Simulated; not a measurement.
# CaC2 (C2/m): the host for defect calculations

Aim: the runs on the perfect crystal CaC2 (C2/m) that a defect calculation needs first.

Main program and level: unnamed code; plane-wave PAW DFT, PBEsol; single point of the host's primitive cell on a dense mesh, in the first sound run; inputs show where later runs differ.

## 1. The starting structure

The structure is monoclinic, space group C2/m (No. 12). Conventional cell: a = 7.071 Å, b = 3.778 Å, c = 7.345 Å, α = 90.00°, β = 106.87°, γ = 90.00°. Nearest to Ca lie 9 C at 2.54 to 2.89 Å. C has 1 C at 1.26 Å and 4 Ca at 2.58 to 2.73 Å nearest. Nearest to C lie 1 C at 1.26 Å and 5 Ca at 2.54 to 2.89 Å. Farther neighbours are not listed.

## 2. Primitive cell on a dense mesh

A dense mesh gives the host's converged energy, against which the supercell's sampling is tested.

Input file dense/input.yaml:

```yaml
crystal:
  lattice:
    - [3.5354042139, -1.8888278909, 0.001531134]
    - [3.5354042139, 1.8888278909, 0.001531134]
    - [-2.134912464, 0.0, 7.0281280604]
  atoms:
    - { symbol: Ca, position: [0.7992875484, 0.7992875484, 0.7533820612] }
    - { symbol: Ca, position: [0.2007124516, 0.2007124516, 0.2466179388] }
    - { symbol: C, position: [0.0802550181, 0.0802550181, 0.5653837731] }
    - { symbol: C, position: [0.9197449819, 0.9197449819, 0.4346162269] }
    - { symbol: C, position: [0.4508750208, 0.4508750208, 0.058982712] }
    - { symbol: C, position: [0.5491249792, 0.5491249792, 0.941017288] }
basis:
  ecutwfc: 340
  xc_grid: 2
hamiltonian:
  xc: pbesol
kpoints:
  mp_grid: { grid: [8, 8, 4] }
scf:
  occupations: { method: fermi_dirac, width: 0.01 }
  max_iter: 80
```

On the command line:

```console
$ dft run input.yaml --threads 4 --pin off --max-ram 7536MiB --backend cpu --events-out ev --progress --plain --runs-dir out
```

Numbers of over 12 decimals in the logs are rounded to 6 here.

What it wrote:

```text
Warning: basis.ecutwfc = 340 eV is below the records' recommended 420 eV, and the density's cutoff is lower with it unless basis.ecutrho_ratio is high enough to keep the records' density cutoff: compare with a run at a higher cutoff
Engine: dft, x86_64-unknown-linux-gnu
Pseudopotentials: kind: paw
Pseudopotential: Ca, paw, valence charge 10, recommended cutoff 420 eV (normal), Ca.paw
Pseudopotential: C, paw, valence charge 4, recommended cutoff 420 eV (normal), C.paw
Functional definition: PBEsol
  exchange = pbesol_x
  correlation = pbesol_c
Crystal: 6 atoms, lattice volume = 93.877 Å³
Basis set: ecut = 340 eV, 1315 PW (Γ), exchange–correlation on 50×50×90 points (8 copies of the dense FFT grid, shifted against one another)
Bands: 24, of which v1, the nominal top of the filled ones, is band 18 counted from 1 (17 counted from 0)
Symmetry: 4 space group operations
Space group: C2/m (ITA 12), of the structure as read, at distance tolerance 4.5e-5 Å
k-points: 78 of 256
Non-local potential: Ca, projectors of the file, l = 0: 3, l = 1: 2, l = 2: 2
Non-local potential: C, projectors of the file, l = 0: 2, l = 1: 2, l = 2: 1
PAW form: soft (Blöchl's): semilocal exchange-correlation on the pseudo side does not see the compensation charge
PAW frozen core: Ca, regenerated for the run's functional, and the local potential with it (the file was generated under x = pbe(κ = 0.804, μ = 0.219515), c = pbe(β = 0.066725))
PAW frozen core: C, regenerated for the run's functional, and the local potential with it (the file was generated under x = pbe(κ = 0.804, μ = 0.219515), c = pbe(β = 0.066725))
PAW one-centre angular grid: Ca, 110 points (default); XC on 64 Gauss nodes
PAW one-centre angular grid: C, 110 points (default); XC on 64 Gauss nodes
Initial density: superposition of atomic densities (neutral atoms: chi_scale 0, normalization atom), corrected by the library's trained network
Initial wavefunctions: pseudopotential atomic-orbital guess
Functional: x = pbesol(κ = 0.804, μ = 0.123457), c = pbesol(β = 0.046)
SCF iter   1: F=—  HF=-4573.648683 eV  |F-HF|=—  |Δ(HF+E_count)|=         —  Δρ=7.29e-3  dr2=5.38e-2  ethr=1.77e-3  ⟨swp⟩=9.1  Hψ=11017  notcnv=0
preconditioner: auto → Resta (q_TF=auto, 2.325 Å⁻¹)  ε∞=3.2  [insulator: Δε(μ)=1.968 eV  Ē_g=14.764 eV  σ=0.010 eV  W_gap=1.00  n_scr=24 (ndim 8)  ℏωp=21.7 eV  f_vac=0.000  D(μ)=0.00/eV (n_scr^D=0)  ε∞_Penn≈3.2]
SCF iter   2: F=—  HF=-4573.636279 eV  |F-HF|=—  |Δ(HF+E_count)|=   1.24e-2  Δρ=2.65e-3  dr2=6.28e-3  ethr=1.49e-4  ⟨swp⟩=2.0  Hψ=3446  notcnv=0  defer=131
SCF iter   3: F=—  HF=-4573.636027 eV  |F-HF|=—  |Δ(HF+E_count)|=   2.52e-4  Δρ=6.40e-4  dr2=3.29e-4  ethr=1.74e-5  ⟨swp⟩=2.0  Hψ=2780  notcnv=0  defer=53
automatic band count: iteration 3 solves 23 bands in place of 24: the levels show a gap, and the empty bands left out lie too high to hold charge; the band table lists the bands solved (type scf.n_extra_bands for more)
SCF iter   4: F=—  HF=-4573.636189 eV  |F-HF|=—  |Δ(HF+E_count)|=   1.62e-4  Δρ=1.11e-4  dr2=1.59e-5  ethr=9.15e-7  ⟨swp⟩=3.0  Hψ=3424  notcnv=0  defer=53
SCF iter   5: F=—  HF=-4573.636187 eV  |F-HF|=—  |Δ(HF+E_count)|=   2.24e-6  Δρ=3.48e-5  dr2=1.36e-6  ethr=4.40e-8  ⟨swp⟩=2.0  Hψ=2443  notcnv=0  defer=53
SCF iter   6: F=—  HF=-4573.636187 eV  |F-HF|=—  |Δ(HF+E_count)|=   1.11e-7  Δρ=1.05e-5  dr2=1.27e-7  ethr=3.79e-9  ⟨swp⟩=2.0  Hψ=2937  notcnv=0  defer=53
SCF iter   7: F=-4573.636187 eV  HF=-4573.636187 eV  |F-HF|=3.99e-9  |Δ(HF+E_count)|=   4.18e-8  Δρ=3.09e-6  dr2=1.13e-8  ethr=2.78e-10  ⟨swp⟩=2.9  Hψ=3534  notcnv=0
SCF 1 converged in 7 iterations: F = -4573.636187 eV  dr2 = 1.13e-8
  greatest PAW one-centre occupation: 0.996 electrons in one spin orbital (limit 2), on the Ca atom at site 1 (counted from 0), in its partial waves of l = 0
SCF converged after 7 iterations
Free energy (F): -4573.636187 eV
Harris-Foulkes:  -4573.636187 eV  (|F-HF|=3.99e-9)
Internal energy: -4573.636187 eV  (E = F + TS)
E sigma→0 (E₀):  -4573.636187 eV
Fermi energy:    5.533711 eV
--- Per-component energies (eV) ---
  E_band       = -296.569201
  E_kinetic    = 902.220787
  E_local      = -1903.833646  (includes V_loc(G=0)·N_el)
  E_nonlocal   = 240.306272
  E_hartree    = 596.313095
  E_xc         = -459.362161
  E_vxc        = -573.621225  (∫ρ·V_xc dr)
  E_paw        = -2053.033474  (= ΣΔE_a)
  E_vpaw       = -154.267253  (= ΣTr[D̂ρ^β])
  E_aug_tail   = 0.000069  (compensation charges beyond the density's cutoff)
  E_ewald      = -1896.569120
  E_core_change = 0.321991  (= ΣΔE_core)
  E_smearing   = -0.000000  (= −TS)
  E_closure    = -0.000000  (closes the sum)
  Σ components = -4573.636187   (vs F -4573.636187, Δ=0.00e0)
```

The job ended after 0.81 s (4 threads of Intel Xeon 6975P-C (Granite Rapids), shared host; peak memory 0.46 GiB; 2.8 s of CPU time).

## 3. Self-consistent run

This step: plane-wave PAW DFT, PBEsol; single point of the defect-free supercell, a test of its k-points.

System of this step: CaC2 (C2/m). The cell holds 48 atoms: 16 Ca and 32 C. Cell: a = 12.181 Å, b = 9.385 Å, c = 12.181 Å, α = 99.2°, β = 143.9°, γ = 95.2°.

Input file pristine.sampling/input.yaml:

```yaml
crystal:
  lattice:
    - [-9.2057208918, 3.7776557817, 7.0250657923]
    - [4.9358959638, -3.7776557817, 7.0311903284]
    - [9.2057208918, 3.7776557817, -7.0250657923]
  atoms:
    - { symbol: Ca, position: [0.1266910306, 0.0263348048, 0.3996437742] }
    - { symbol: Ca, position: [0.1266910306, 0.5263348048, 0.8996437742] }
    - { symbol: Ca, position: [0.3766910306, 0.2763348048, 0.8996437742] }
    - { symbol: Ca, position: [0.3766910306, 0.7763348048, 0.3996437742] }
    - { symbol: Ca, position: [0.6266910306, 0.0263348048, 0.8996437742] }
    - { symbol: Ca, position: [0.6266910306, 0.5263348048, 0.3996437742] }
    - { symbol: Ca, position: [0.8766910306, 0.2763348048, 0.3996437742] }
    - { symbol: Ca, position: [0.8766910306, 0.7763348048, 0.8996437742] }
    - { symbol: Ca, position: [0.1233089694, 0.2236651952, 0.1003562258] }
    - { symbol: Ca, position: [0.1233089694, 0.7236651952, 0.6003562258] }
    - { symbol: Ca, position: [0.3733089694, 0.4736651952, 0.6003562258] }
    - { symbol: Ca, position: [0.3733089694, 0.9736651952, 0.1003562258] }
    - { symbol: Ca, position: [0.6233089694, 0.2236651952, 0.6003562258] }
    - { symbol: Ca, position: [0.6233089694, 0.7236651952, 0.1003562258] }
    - { symbol: Ca, position: [0.8733089694, 0.4736651952, 0.1003562258] }
    - { symbol: Ca, position: [0.8733089694, 0.9736651952, 0.6003562258] }
    - { symbol: C, position: [0.0326918865, 0.0728193956, 0.540127509] }
    - { symbol: C, position: [0.0326918865, 0.5728193956, 0.040127509] }
    - { symbol: C, position: [0.2826918865, 0.3228193956, 0.040127509] }
    - { symbol: C, position: [0.2826918865, 0.8228193956, 0.540127509] }
    - { symbol: C, position: [0.5326918865, 0.0728193956, 0.040127509] }
    - { symbol: C, position: [0.5326918865, 0.5728193956, 0.540127509] }
    - { symbol: C, position: [0.7826918865, 0.3228193956, 0.540127509] }
    - { symbol: C, position: [0.7826918865, 0.8228193956, 0.040127509] }
    - { symbol: C, position: [0.2173081135, 0.1771806044, 0.959872491] }
    - { symbol: C, position: [0.2173081135, 0.6771806044, 0.459872491] }
    - { symbol: C, position: [0.4673081135, 0.4271806044, 0.459872491] }
    - { symbol: C, position: [0.4673081135, 0.9271806044, 0.959872491] }
    - { symbol: C, position: [0.7173081135, 0.1771806044, 0.459872491] }
    - { symbol: C, position: [0.7173081135, 0.6771806044, 0.959872491] }
    - { symbol: C, position: [0.9673081135, 0.4271806044, 0.959872491] }
    - { symbol: C, position: [0.9673081135, 0.9271806044, 0.459872491] }
    - { symbol: C, position: [0.029491356, 0.2549288664, 0.2254375104] }
    - { symbol: C, position: [0.029491356, 0.7549288664, 0.7254375104] }
    - { symbol: C, position: [0.279491356, 0.0049288664, 0.2254375104] }
    - { symbol: C, position: [0.279491356, 0.5049288664, 0.7254375104] }
    - { symbol: C, position: [0.529491356, 0.2549288664, 0.7254375104] }
    - { symbol: C, position: [0.529491356, 0.7549288664, 0.2254375104] }
    - { symbol: C, position: [0.779491356, 0.0049288664, 0.7254375104] }
    - { symbol: C, position: [0.779491356, 0.5049288664, 0.2254375104] }
    - { symbol: C, position: [0.220508644, 0.4950711336, 0.7745624896] }
    - { symbol: C, position: [0.220508644, 0.9950711336, 0.2745624896] }
    - { symbol: C, position: [0.470508644, 0.2450711336, 0.7745624896] }
    - { symbol: C, position: [0.470508644, 0.7450711336, 0.2745624896] }
    - { symbol: C, position: [0.720508644, 0.4950711336, 0.2745624896] }
    - { symbol: C, position: [0.720508644, 0.9950711336, 0.7745624896] }
    - { symbol: C, position: [0.970508644, 0.2450711336, 0.2745624896] }
    - { symbol: C, position: [0.970508644, 0.7450711336, 0.7745624896] }
basis:
  ecutwfc: 340
  xc_grid: 2
hamiltonian:
  xc: pbesol
kpoints:
  mp_grid: { grid: [1, 1, 1] }
scf:
  occupations: { method: fermi_dirac, width: 0.01 }
  max_iter: 80
```

What it wrote:

```text
[...]
Crystal: 48 atoms, lattice volume = 751.014 Å³
Basis set: ecut = 340 eV, 10685 PW (Γ), exchange–correlation on 150×120×150 points (8 copies of the dense FFT grid, shifted against one another)
Bands: 192, of which v1, the nominal top of the filled ones, is band 144 counted from 1 (143 counted from 0)
Symmetry: 32 space group operations
[...]
k-points: 1
[...]
SCF iter   1: F=—  HF=-36588.732290 eV  |F-HF|=—  |Δ(HF+E_count)|=         —  Δρ=7.38e-3  dr2=3.89e-1  ethr=1.77e-3  ⟨swp⟩=6.0  Hψ=763  notcnv=0  defer=16
[...]
SCF iter   7: F=-36588.647569 eV  HF=-36588.647569 eV  |F-HF|=1.90e-8  |Δ(HF+E_count)|=   2.30e-8  Δρ=1.82e-6  dr2=2.37e-8  ethr=2.61e-10  ⟨swp⟩=2.0  Hψ=298  notcnv=0
SCF 1 converged in 7 iterations: F = -36588.647569 eV  dr2 = 2.37e-8
[...]
SCF converged after 7 iterations
Free energy (F): -36588.647569 eV
[...]
Internal energy: -36588.647569 eV  (E = F + TS)
E sigma→0 (E₀):  -36588.647569 eV
Fermi energy:    5.939169 eV
[...]
```

Elapsed: 1.1 s, on 4 threads; peak memory 0.74 GiB; 3.5 s of CPU time.

Numbers from this step:

```yaml
energy_over_dense_mesh: 0.009207 eV/atom
```

## 4. Defect free supercell relaxed from its symmetric sites

This cell, the one that will hold the defects, is built from the relaxed host. Its coarser k-points can move the atoms a little, so it is relaxed from the symmetric sites, as the reference for the test of stability.

This step: plane-wave PAW DFT, PBEsol; relaxation of the defect-free supercell from its symmetric sites.

pristine.symmetric/input.yaml, as its differences from pristine.sampling/input.yaml of step 3:

```diff
@@ -64 +64,12 @@
   max_iter: 80
+output:
+  forces: true
+relax:
+  f_tol: 0.01
+  max_steps: 60
+  escape_saddle: false
+checkpoint:
+  write: "../pristine.symmetric.run"
+  compress: false
+  write_wavefunctions: false
+  write_every: 100000
```

What it wrote:

```text
[... repeated set-up lines and file paths are left out, and long positions are rounded to six places ...]
[...]
Crystal: 48 atoms, lattice volume = 751.014 Å³
Basis set: ecut = 340 eV, 10685 PW (Γ), exchange–correlation on 150×120×150 points (8 copies of the dense FFT grid, shifted against one another)
Bands: 192, of which v1, the nominal top of the filled ones, is band 144 counted from 1 (143 counted from 0)
Symmetry: 32 space group operations
[...]
k-points: 1
[...]
SCF iter   1: F=—  HF=-36588.732342 eV  |F-HF|=—  |Δ(HF+E_count)|=         —  Δρ=7.38e-3  dr2=3.89e-1  ethr=1.77e-3  ⟨swp⟩=6.0  Hψ=763  notcnv=0  defer=16
[...]
SCF iter   6: F=-36588.647569 eV  HF=-36588.647569 eV  |F-HF|=4.35e-7  |Δ(HF+E_count)|=   1.92e-6  Δρ=1.14e-5  dr2=1.30e-6  ethr=8.68e-10  ⟨swp⟩=4.0  Hψ=548  notcnv=0
SCF 1 converged in 6 iterations: F = -36588.647569 eV  dr2 = 1.30e-6
[...]
relax step   1: F+E_penalty+E_count = -36588.64756856 eV  Δ(F+E_penalty+E_count) = +0.000e0 eV  max|allowed force component| = 6.881e-2 eV/Å  Δτ_max = 0.0000 Å  (6 SCF iters, dr2 threshold 2.50e-6 eV, accepted)
[... the SCF cycles and remarks between the steps are left out from here to the last step ...]
relax step   2: F+E_penalty+E_count = -36588.64676242 eV  Δ(F+E_penalty+E_count) = +8.061e-4 eV  max|allowed force component| = 6.489e-2 eV/Å  Δτ_max = 0.0136 Å  (5 SCF iters, dr2 threshold 2.96e-7 eV, rejected (line search))
SCF iter   1: F=—  HF=-36588.650320 eV  |F-HF|=—  |Δ(HF+E_count)|=         —  Δρ=5.74e-4  dr2=2.29e-3  ethr=9.93e-6  ⟨swp⟩=5.0  Hψ=374  notcnv=0  defer=43
[...]
SCF iter   5: F=-36588.650421 eV  HF=-36588.650421 eV  |F-HF|=8.92e-9  |Δ(HF+E_count)|=   4.57e-7  Δρ=2.87e-6  dr2=7.43e-8  ethr=3.47e-11  ⟨swp⟩=4.0  Hψ=548  notcnv=0
SCF 3 converged in 5 iterations: F = -36588.650421 eV  dr2 = 7.43e-8
relax step   3: F+E_penalty+E_count = -36588.65042081 eV  Δ(F+E_penalty+E_count) = -2.852e-3 eV  max|allowed force component| = 9.903e-3 eV/Å  Δτ_max = 0.0065 Å  (5 SCF iters, accepted)
SCF converged after 5 iterations
Free energy (F): -36588.650421 eV
[...]
Internal energy: -36588.650421 eV  (E = F + TS)
E sigma→0 (E₀):  -36588.650421 eV
Fermi energy:    5.938650 eV
[...]
--- Forces (eV/Å), atoms counted from 1 ---
  atom   1  Ca     0.00333300     0.00000000     0.00050355
  atom   2  Ca     0.00333300     0.00000000     0.00050355
  atom   3  Ca     0.00333300     0.00000000     0.00050355
  atom   4  Ca     0.00333300     0.00000000     0.00050355
  atom   5  Ca     0.00333300     0.00000000     0.00050355
  atom   6  Ca     0.00333300     0.00000000     0.00050355
  atom   7  Ca     0.00333300     0.00000000     0.00050355
  atom   8  Ca     0.00333300     0.00000000     0.00050355
  atom   9  Ca    -0.00333300    -0.00000000    -0.00050355
  atom  10  Ca    -0.00333300    -0.00000000    -0.00050355
  atom  11  Ca    -0.00333300    -0.00000000    -0.00050355
  atom  12  Ca    -0.00333300    -0.00000000    -0.00050355
  atom  13  Ca    -0.00333300    -0.00000000    -0.00050355
  atom  14  Ca    -0.00333300    -0.00000000    -0.00050355
  atom  15  Ca    -0.00333300    -0.00000000    -0.00050355
  atom  16  Ca    -0.00333300    -0.00000000    -0.00050355
  atom  17  C      0.00664792     0.00000000     0.00990293
  atom  18  C      0.00664792     0.00000000     0.00990293
  atom  19  C      0.00664792     0.00000000     0.00990293
  atom  20  C      0.00664792     0.00000000     0.00990293
  atom  21  C      0.00664792     0.00000000     0.00990293
  atom  22  C      0.00664792     0.00000000     0.00990293
  atom  23  C      0.00664792     0.00000000     0.00990293
  atom  24  C      0.00664792     0.00000000     0.00990293
  atom  25  C     -0.00664792    -0.00000000    -0.00990293
  atom  26  C     -0.00664792    -0.00000000    -0.00990293
  atom  27  C     -0.00664792    -0.00000000    -0.00990293
  atom  28  C     -0.00664792    -0.00000000    -0.00990293
  atom  29  C     -0.00664792    -0.00000000    -0.00990293
  atom  30  C     -0.00664792    -0.00000000    -0.00990293
  atom  31  C     -0.00664792    -0.00000000    -0.00990293
  atom  32  C     -0.00664792    -0.00000000    -0.00990293
  atom  33  C     -0.00629577     0.00000000     0.00302645
  atom  34  C     -0.00629577     0.00000000     0.00302645
  atom  35  C     -0.00629577     0.00000000     0.00302645
  atom  36  C     -0.00629577     0.00000000     0.00302645
  atom  37  C     -0.00629577     0.00000000     0.00302645
  atom  38  C     -0.00629577     0.00000000     0.00302645
  atom  39  C     -0.00629577     0.00000000     0.00302645
  atom  40  C     -0.00629577     0.00000000     0.00302645
  atom  41  C      0.00629577    -0.00000000    -0.00302645
  atom  42  C      0.00629577    -0.00000000    -0.00302645
  atom  43  C      0.00629577    -0.00000000    -0.00302645
  atom  44  C      0.00629577    -0.00000000    -0.00302645
  atom  45  C      0.00629577    -0.00000000    -0.00302645
  atom  46  C      0.00629577    -0.00000000    -0.00302645
  atom  47  C      0.00629577    -0.00000000    -0.00302645
  atom  48  C      0.00629577    -0.00000000    -0.00302645
  max |Σ_I F_I| component: 2.69e-17 eV/Å
--- Relaxed structure (3 steps of the walk, 2 accepted, 0 SCFs on fresh bases) ---
  F+E_penalty+E_count = -36588.65042081 eV   max|allowed force component| = 9.903e-3 eV/Å
  atoms:
    - { symbol: Ca, position: [0.126983, 0.027071, 0.400088] }
    - { symbol: Ca, position: [0.126983, 0.527071, 0.900088] }
    - { symbol: Ca, position: [0.376983, 0.277071, 0.900088] }
    - { symbol: Ca, position: [0.376983, 0.777071, 0.400088] }
    - { symbol: Ca, position: [0.626983, 0.027071, 0.900088] }
    - { symbol: Ca, position: [0.626983, 0.527071, 0.400088] }
    - { symbol: Ca, position: [0.876983, 0.277071, 0.400088] }
    - { symbol: Ca, position: [0.876983, 0.777071, 0.900088] }
    - { symbol: Ca, position: [0.123017, 0.222929, 0.099912] }
    - { symbol: Ca, position: [0.123017, 0.722929, 0.599912] }
    - { symbol: Ca, position: [0.373017, 0.472929, 0.599912] }
    - { symbol: Ca, position: [0.373017, 0.972929, 0.099912] }
    - { symbol: Ca, position: [0.623017, 0.222929, 0.599912] }
    - { symbol: Ca, position: [0.623017, 0.722929, 0.099912] }
    - { symbol: Ca, position: [0.873017, 0.472929, 0.099912] }
    - { symbol: Ca, position: [0.873017, 0.972929, 0.599912] }
    - { symbol: C, position: [0.032805, 0.072908, 0.540103] }
    - { symbol: C, position: [0.032805, 0.572908, 0.040103] }
    - { symbol: C, position: [0.282805, 0.322908, 0.040103] }
    - { symbol: C, position: [0.282805, 0.822908, 0.540103] }
    - { symbol: C, position: [0.532805, 0.072908, 0.040103] }
    - { symbol: C, position: [0.532805, 0.572908, 0.540103] }
    - { symbol: C, position: [0.782805, 0.322908, 0.540103] }
    - { symbol: C, position: [0.782805, 0.822908, 0.040103] }
    - { symbol: C, position: [0.217195, 0.177092, 0.959897] }
    - { symbol: C, position: [0.217195, 0.677092, 0.459897] }
    - { symbol: C, position: [0.467195, 0.427092, 0.459897] }
    - { symbol: C, position: [0.467195, 0.927092, 0.959897] }
    - { symbol: C, position: [0.717195, 0.177092, 0.459897] }
    - { symbol: C, position: [0.717195, 0.677092, 0.959897] }
    - { symbol: C, position: [0.967195, 0.427092, 0.959897] }
    - { symbol: C, position: [0.967195, 0.927092, 0.459897] }
    - { symbol: C, position: [0.029345, 0.254580, 0.225235] }
    - { symbol: C, position: [0.029345, 0.754580, 0.725235] }
    - { symbol: C, position: [0.279345, 0.004580, 0.225235] }
    - { symbol: C, position: [0.279345, 0.504580, 0.725235] }
    - { symbol: C, position: [0.529345, 0.254580, 0.725235] }
    - { symbol: C, position: [0.529345, 0.754580, 0.225235] }
    - { symbol: C, position: [0.779345, 0.004580, 0.725235] }
    - { symbol: C, position: [0.779345, 0.504580, 0.225235] }
    - { symbol: C, position: [0.220655, 0.495420, 0.774765] }
    - { symbol: C, position: [0.220655, 0.995420, 0.274765] }
    - { symbol: C, position: [0.470655, 0.245420, 0.774765] }
    - { symbol: C, position: [0.470655, 0.745420, 0.274765] }
    - { symbol: C, position: [0.720655, 0.495420, 0.274765] }
    - { symbol: C, position: [0.720655, 0.995420, 0.774765] }
    - { symbol: C, position: [0.970655, 0.245420, 0.274765] }
    - { symbol: C, position: [0.970655, 0.745420, 0.774765] }
```

It took 2.8 s on 4 threads; peak memory 0.77 GiB.

The steps of the relaxation:

| step | energy less that of the first step (eV) | largest force component (eV/Å) |
| --- | --- | --- |
| 1 | 0.0000 | 0.0688 |
| 2 | 0.0008 | 0.0649 |
| 3 | -0.0029 | 0.0099 |

Relaxation step 2 was tried and not accepted.

The run keeps the 32 symmetry operations that it works with, so distortions that break them were not tested.

From the first step to the last the energy fell by 0.003 eV, and the largest move was 0.006 Å (Ca11 and 15 other atoms alike).

(Continued in part 2 of 2.)

[Logs are printed without paths, hosts, clocks, repeated set-up lines and the standing remarks that a program may print on its own settings, such as how far it seeks lower states.]

[Hosts, paths, dates, database ids (printed as entryN), source tags and the programs' standing remarks are cut or masked in the printed files.]

[Runs of the host that timed out are not shown.]

[For some hosts the program warned that the k-mesh of the response run may be too coarse for force constants and the static dielectric constant; such warnings are not always shown.]
